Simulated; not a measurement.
# How little is enough? Convergence of the optics of TeWSe (model structure)

Aim: the cheapest settings that give the static response of TeWSe (model structure) within 1 % of the best run.

Main program and level: unnamed code; DFT, PBE, plane-wave PAW, default files, scalar-relativistic, independent-particle optical response without local fields.

Report form: the programs' logs are mostly left out.

In doubt: the program warns that the response may not be converged on this k-mesh (in some of the runs), which bears on dielectric and field responses.

### 1. Set-up

The cell holds 3 atoms: 1 W, 1 Te and 1 Se. Cell: a = 3.429 Å, b = 3.429 Å, c = 30.708 Å, α = 90.0°, β = 90.0°, γ = 120.0°. The Te of the upper face replaced by Se in a single layer of Te2W. Vacuum lies along c. The height across the vacuum is the one that the program set for its solve, not the one typed.

### 2. Relaxation

Spectra hang on bond lengths, so the cell is first brought to its minimum.

The input, input.yaml:

```yaml
crystal:
  lattice:
    - [3.42890191, 0.0, 0.0]
    - [-1.71445096, 2.96951616, 0.0]
    - [0.0, 0.0, 19.58657358]
  atoms:
    - { symbol: W, position: [0.66666667, 0.33333333, 0.5] }
    - { symbol: Te, position: [0.0, 0.0, 0.41182941] }
    - { symbol: Se, position: [0.0, 0.0, 0.58817059] }
  periodic: [true, true, false]
kpoints:
  mp_grid: { grid: [8, 8, 1] }
scf:
  occupations: { method: fermi_dirac, width: 0.05 }
hamiltonian:
  xc: pbe
  pseudopotentials: { kind: paw }
output:
  forces: true
  stress: true
relax:
  f_tol: 0.02
  max_steps: 50
  cell: {}
```

Launch:

```bash
dft run input.yaml --threads 4 --pin off --max-ram 8192MiB --backend cpu --events-out ev --progress --plain --runs-dir out
```

Run time: 12 s. Hardware: 4 threads of Arm Neoverse V2, shared host; peak memory 0.5 GiB.

The relaxation ends with a largest force component of 3.8e-4 eV/Å.

### 3. Ground state and bands

The self-consistent density comes first; it also tells whether there is a gap, which decides the occupations and the need for a Drude term.

The input, input.yaml:

```yaml
crystal:
  lattice:
    - [3.4373363755, 2.9e-09, 0.0]
    - [-1.7186681902, 2.9768206211, 0.0]
    - [0.0, 0.0, 30.7078389945]
  atoms:
    - { symbol: W, position: [0.6666666667, 0.3333333333, 0.3216197201] }
    - { symbol: Te, position: [0.0, 0.0, 0.260639924] }
    - { symbol: Se, position: [0.0, 0.0, 0.3744947656] }
  periodic: [true, true, false]
kpoints:
  mp_grid: { grid: [8, 8, 1] }
  band_path:
    path:
      - [0.0, 0.0, 0.0]
      - [0.5, 0.0, 0.0]
      - [0.33333333, 0.33333333, 0.0]
      - [0.0, 0.0, 0.0]
    npoints: 16
scf:
  occupations: { method: fermi_dirac, width: 0.05 }
  n_extra_bands: 7
hamiltonian:
  xc: pbe
  pseudopotentials: { kind: paw }
output:
  forces: true
  stress: true
  populations: true
  write_bands: true
```

Wall time 6.7 s (4 threads); peak memory 0.67 GiB; 26 s of CPU time.

There is a gap, 1.35 eV on the path, so no carriers' term is needed.

### 4. Spectrum

With the density converged, the vertical transitions are summed over the zone.

input.yaml, the sections that differ from step 3:

```yaml
kpoints:
  mp_grid: { grid: [8, 8, 1] }
scf:
  occupations: { method: fixed }
output:
  optics:
    e_range: [0, 15]
    de: 0.05
    sigma: 0.15
    nscf_kmesh: { grid: [18, 18, 1] }
    bands: { spectra_wanted_up_to: 15 }
# crystal, hamiltonian: as in step 3
```

Elapsed: 85 s, on 4 threads; peak memory 1.4 GiB; 5.4 min of CPU time.

The absorbance of the free sheet, E ∥ x or y has structure finer than the step of the table below, so its rows give means over 0.5 eV, whole bins alone (the curve runs from 0 to 15 eV). Peaks (eV: height): 2.15: 13.9, 3.05: 20.6, 3.75: 21.4, 4.50: 19.5, 5.65: 18.7, 9.20: 14.5.

The absorbance of the free sheet, E ∥ x or y by photon energy; means over each step:

photon energy (eV), absorbance of the free sheet, E ∥ x or y (%) and a bar:
```
      0.5        0.0 
      1.0        0.1 
      1.5        3.4 #####
      2.0       10.0 ###############
      2.5       12.3 ###################
      3.0       18.5 ############################
      3.5       19.5 ##############################
      4.0       17.4 ###########################
      4.5       18.1 ############################
      5.0       16.0 #########################
      5.5       16.3 #########################
      6.0       16.4 #########################
      6.5        8.8 #############
      7.0       10.4 ################
      7.5        9.4 ##############
      8.0       10.6 ################
      8.5       12.0 ##################
      9.0       13.3 ####################
      9.5       13.2 ####################
     10.0       12.4 ###################
     10.5       11.2 #################
     11.0        9.5 ###############
     11.5        9.2 ##############
     12.0        7.9 ############
     12.5        7.1 ###########
     13.0        7.5 ############
     13.5        6.1 #########
     14.0        5.6 #########
     14.5        5.9 #########
```

### 5. K-mesh of the sum at mesh points

A plain sum over mesh points converges slowly, because sharp features of the joint density of states are sampled at few places.

Changes to input.yaml since step 4:

```diff
@@ -22,3 +22,4 @@
     sigma: 0.15
-    nscf_kmesh: { grid: [18, 18, 1] }
+    nscf_kmesh: { grid: [8, 8, 1] }
+    kdotp_interpolation: "off"
     bands: { spectra_wanted_up_to: 15 }
```

The other runs of the series differ from it in this setting alone.

```
k-mesh of the sum at mesh points  static polarisability along x (Å)  against the last (%)  curve against the last (%)     time  memory (GiB)
                           8×8×1                               9.04                 +0.37                        17.9     16 s          0.84
                         10×10×1                              8.953                 -0.59                        17.2     20 s          0.86
                         13×13×1                              8.996                 -0.12                         9.0     31 s          0.91
                         18×18×1                              9.007                 +0.00                         4.0     48 s           1.2
                         24×24×1                              9.006                 +0.00                         1.7     81 s           1.7
                         32×32×1                              9.006                 +0.00                         0.0  2.2 min           2.6
```

The curve's departure is the area between Im ε of a run and of the last, over the area under the last, as far as both reach. Times are for 4 threads of Arm Neoverse V2, shared host.

The absorbance of the free sheet has structure finer than the step of the table below, so its rows give means over 0.5 eV, whole bins alone (the curve runs from 0 to 15 eV). Peaks (eV: height): 8×8×1 3.05: 21.5, 3.45: 20.1, 4.20: 21.0, 5.60: 20.8, 6.70: 14.2, 8.50: 16.0, 9.30: 15.1; 18×18×1 2.15: 13.9, 3.05: 20.3, 3.55: 21.9, 4.50: 19.8, 5.70: 19.0, 7.30: 11.3, 9.10: 14.7; 32×32×1 2.15: 13.9, 3.05: 20.6, 3.80: 21.2, 4.50: 19.6, 5.65: 18.8, 9.15: 14.5.

The runs together. The absorbance of the free sheet by photon energy; means over each step:

```
photon energy (eV)  8×8×1 (%)  18×18×1 (%)  32×32×1 (%)
               0.5          0            0            0
               1.0     4.7e-4        0.104       0.0830
               1.5       4.66         3.36         3.38
               2.0       8.96         9.99        10.00
               2.5       11.6         12.2         12.3
               3.0       19.5         18.5         18.5
               3.5       17.9         19.7         19.5
               4.0       19.4         17.5         17.4
               4.5       17.6         17.8         18.1
               5.0       15.3         16.1         16.0
               5.5       17.1         16.4         16.3
               6.0       15.3         16.4         16.4
               6.5       10.1         8.86         8.78
               7.0       9.12         10.3         10.4
               7.5       10.9         9.35         9.42
               8.0       8.58         10.8         10.6
               8.5       13.3         12.1         12.0
               9.0       13.0         13.1         13.3
               9.5       13.0         13.3         13.2
              10.0       11.0         12.4         12.4
              10.5       11.8         11.2         11.1
              11.0       11.0         9.23         9.53
              11.5       8.80         9.29         9.20
              12.0       8.18         8.03         7.89
              12.5       6.43         7.04         7.11
              13.0       7.06         7.53         7.56
              13.5       6.16         6.29         6.11
              14.0       5.26         5.43         5.62
              14.5       6.38         5.86         5.87
```

Even the cheapest run, 8×8×1, lies within 1 % of the last. The whole curve is within 5 % from 18×18×1 on.

### 6. K-mesh with k·p interpolation

Interpolation inside the mesh's cells should converge on much coarser meshes.

Changes to input.yaml since step 5:

```diff
@@ -22,4 +22,3 @@
     sigma: 0.15
-    nscf_kmesh: { grid: [8, 8, 1] }
-    kdotp_interpolation: "off"
+    nscf_kmesh: { grid: [9, 9, 1] }
     bands: { spectra_wanted_up_to: 15 }
```

The other runs of the series differ from it in this setting alone.

```
k-mesh with k·p interpolation  static polarisability along x (Å)  against the last (%)  main peak (eV)  curve against the last (%)     time  memory (GiB)
                        9×9×1                              9.007                 +0.01            3.76                         0.1     38 s           1.1
                      15×15×1                              9.006                 +0.00            3.76                         0.0     63 s           1.3
                      18×18×1                              9.006                 +0.00            3.76                         0.1     85 s           1.4
                      27×27×1                              9.006                 +0.00            3.76                         0.0  2.5 min             2
```

Times are for 4 threads of Arm Neoverse V2, shared host.

The absorbance of the free sheet has structure finer than the step of the table below, so its rows give means over 0.5 eV, whole bins alone (the curve runs from 0 to 15 eV). Peaks (eV: height): 9×9×1 = 18×18×1 2.15: 13.9, 3.05: 20.6, 3.75: 21.4, 4.50: 19.5, 5.65: 18.7, 9.20: 14.5; 27×27×1 2.15: 13.9, 3.05: 20.6, 3.75: 21.4, 4.50: 19.5, 5.65: 18.7, 9.20: 14.5.

The runs together. Absorbance of the free sheet against photon energy; means over each step:

```
photon energy (eV)  9×9×1 = 18×18×1 (%)  27×27×1 (%)
               0.5                    0            0
               1.0               0.0826       0.0823
               1.5                 3.38         3.38
               2.0                 10.0         10.0
               2.5                 12.3         12.3
               3.0                 18.5         18.5
               3.5                 19.5         19.5
               4.0                 17.4         17.4
               4.5                 18.1         18.1
               5.0                 16.0         16.0
               5.5                 16.3         16.3
               6.0                 16.4         16.4
               6.5                 8.78         8.78
               7.0                 10.4         10.4
               7.5                 9.42         9.42
               8.0                 10.6         10.6
               8.5                 12.0         12.0
               9.0                 13.3         13.3
               9.5                 13.2         13.2
              10.0                 12.4         12.4
              10.5                 11.2         11.1
              11.0                 9.47         9.48
              11.5                 9.19         9.18
              12.0                 7.94         7.94
              12.5                 7.11         7.11
              13.0                 7.53         7.53
              13.5                 6.12         6.12
              14.0                 5.62         5.62
              14.5                 5.86         5.85
```

Even the cheapest run, 9×9×1, lies within 1 % of the last. The whole curve is within 5 % from 9×9×1 on.

### 7. Number of bands

Each empty band adds transitions at higher energy and a little to the static response.

Changes to input.yaml since step 6:

```diff
@@ -22,3 +22,3 @@
     sigma: 0.15
-    nscf_kmesh: { grid: [9, 9, 1] }
-    bands: { spectra_wanted_up_to: 15 }
+    nscf_kmesh: { grid: [18, 18, 1] }
+    bands: { spectra_wanted_up_to: 6 }
```

The other runs of the series differ from it in this setting alone.

```
number of bands  polarisability from the summed bands alone (angstrom)  against the last (%)  main peak (eV)     time  memory (GiB)
       37 bands                                                  8.765                 -2.62            3.76     51 s           1.1
       54 bands                                                  8.924                 -0.85            3.76     68 s           1.2
       84 bands                                                   8.96                 -0.45            3.76     85 s           1.4
      159 bands                                                  8.989                 -0.13            3.76  2.8 min           1.8
      301 bands                                                      9                 +0.00            3.76    8 min           3.3
```

Times are for 4 threads of Arm Neoverse V2, shared host.

The absorbance of the free sheet, 37 bands = 84 bands = 301 bands has structure finer than the step of the table below, so its rows give means over 0.2 eV, whole bins alone (the curve runs from 0 to 6.1 eV). Peaks (eV: height): 2.15: 13.9, 3.05: 20.6, 3.75: 21.4, 4.50: 19.5, 5.65: 18.7.

The runs together. Absorbance of the free sheet, 37 bands = 84 bands = 301 bands against photon energy; means over each step:

photon energy (eV), absorbance of the free sheet, 37 bands = 84 bands = 301 bands (%) and a bar:
```
      0.8        0.0 
      1.0        0.0 
      1.2        0.5 #
      1.4        2.8 ####
      1.6        4.2 ######
      1.8        5.3 ########
      2.0       10.6 ###############
      2.2       13.6 ###################
      2.4       12.0 #################
      2.6       11.8 #################
      2.8       15.9 #######################
      3.0       19.8 ############################
      3.2       18.4 ##########################
      3.4       18.3 ##########################
      3.6       20.9 ##############################
      3.8       21.0 ##############################
      4.0       17.0 ########################
      4.2       14.7 #####################
      4.4       17.8 #########################
      4.6       19.1 ###########################
      4.8       18.0 ##########################
      5.0       15.6 ######################
      5.2       14.4 #####################
      5.4       14.7 #####################
      5.6       18.0 ##########################
      5.8       17.9 ##########################
      6.0       17.9 ##########################
```

From 54 bands on, the result stays within 1 % of the last run, at 14 % of its time. With the program's estimate for the higher bands added, the runs give 9.006 to 9.009, so the estimate removes most of this error.

### 8. Basis size

The basis has to describe filled and empty states alike.

Changes to input.yaml since step 7:

```diff
@@ -17,2 +17,4 @@
   pseudopotentials: { kind: paw }
+basis:
+  ecutwfc: 230.0
 output:
@@ -23,2 +25,2 @@
     nscf_kmesh: { grid: [18, 18, 1] }
-    bands: { spectra_wanted_up_to: 6 }
+    bands: { spectra_wanted_up_to: 15 }
```

The other runs of the series differ from it in this setting alone.

```
basis size  static polarisability along x (Å)  against the last (%)  main peak (eV)  curve against the last (%)     time  memory (GiB)
    230 eV                              9.035                 +0.32            3.73                         2.2     42 s           1.1
    290 eV                              8.997                 -0.10            3.76                         0.4     53 s           1.3
    360 eV                              9.007                 +0.01            3.76                         0.1     74 s           1.4
    420 eV                              9.006                 -0.00            3.76                         0.0     85 s           1.4
    520 eV                              9.006                 -0.00            3.76                         0.0  1.9 min           1.6
    670 eV                              9.006                 +0.00            3.76                         0.0  2.9 min           2.1
```

Times are for 4 threads of Arm Neoverse V2, shared host.

Even the cheapest run, 230 eV, lies within 1 % of the last. The whole curve is within 5 % from 230 eV on.

### 9. K-mesh of the static perturbation run

This series holds local fields and the functional's kernel, unlike the sums above. Perturbation theory needs no empty bands, but the field response converges with the mesh more slowly than the energy.

input.yaml, the sections that differ from step 8:

```yaml
kpoints:
  mp_grid: { grid: [5, 5, 1] }
dielectric:
  field_mesh: kpoints
# crystal, scf, hamiltonian: as in step 8
# basis: removed
# output: removed
```

The other runs of the series differ from it in this setting alone.

```
k-mesh of the static perturbation run  static polarisability along x (Å)  against the last (%)  time  memory (GiB)
                                5×5×1                              8.011                 -6.92  14 s          0.65
                                7×7×1                              8.408                 -2.32  24 s          0.87
                                9×9×1                              8.551                 -0.65  36 s           1.1
                              12×12×1                              8.607                 +0.00  62 s           1.6
```

Times are for 4 threads of Arm Neoverse V2, shared host.

From 9×9×1 on, the result stays within 1 % of the last run, at 58 % of its time.

### 10. What came out

| Property | Result |
| --- | --- |
| k-mesh of the sum at mesh points | 8×8×1 (9.040 Å, 16 s) |
| k-mesh with k·p interpolation | 9×9×1 (9.007 Å, 38 s) |
| number of bands | 54 bands (8.924 angstrom, 68 s) |
| basis size | 230 eV (9.035 Å, 42 s) |
| k-mesh of the static perturbation run | 9×9×1 (8.551 Å, 36 s) |

Settings that hold the static response within 1 %: k-mesh of the static perturbation run: 9×9×1; number of bands (summed bands alone): 54 bands; k-mesh of the sum at mesh points: 8×8×1; basis size: 230 eV; k-mesh with k·p interpolation: 9×9×1. The static response is most sensitive to the k-mesh of the static perturbation run, where the cheapest run is off by 6.9 %. For the whole curve within 5 %: k-mesh of the sum at mesh points: 18×18×1; k-mesh with k·p interpolation: 9×9×1; basis size: 230 eV. Converging each setting alone doesn't prove that they hold together. Convergence concerns the numerics only. In the base spectrum excitons and phonon-assisted transitions are missing, and so are local fields; PBE gaps are as a rule too small, which pulls the onset down and the polarisability up. In the base run ε includes the program's bounded estimate of what the bands above those summed add. Spin-orbit coupling is left out although heavy atoms are present. In the base run the cell is 30.7 Å high, and the in-plane polarisability is (ε − 1) times that height over 4π; a run in another cell uses its own height.

[Logs are printed without paths, hosts, clocks, repeated set-up lines and the standing remarks that a program may print on its own settings, such as how far it seeks lower states.]

[Hosts, paths, dates, database ids (printed as entryN), source tags and the programs' standing remarks are cut or masked in the printed files.]
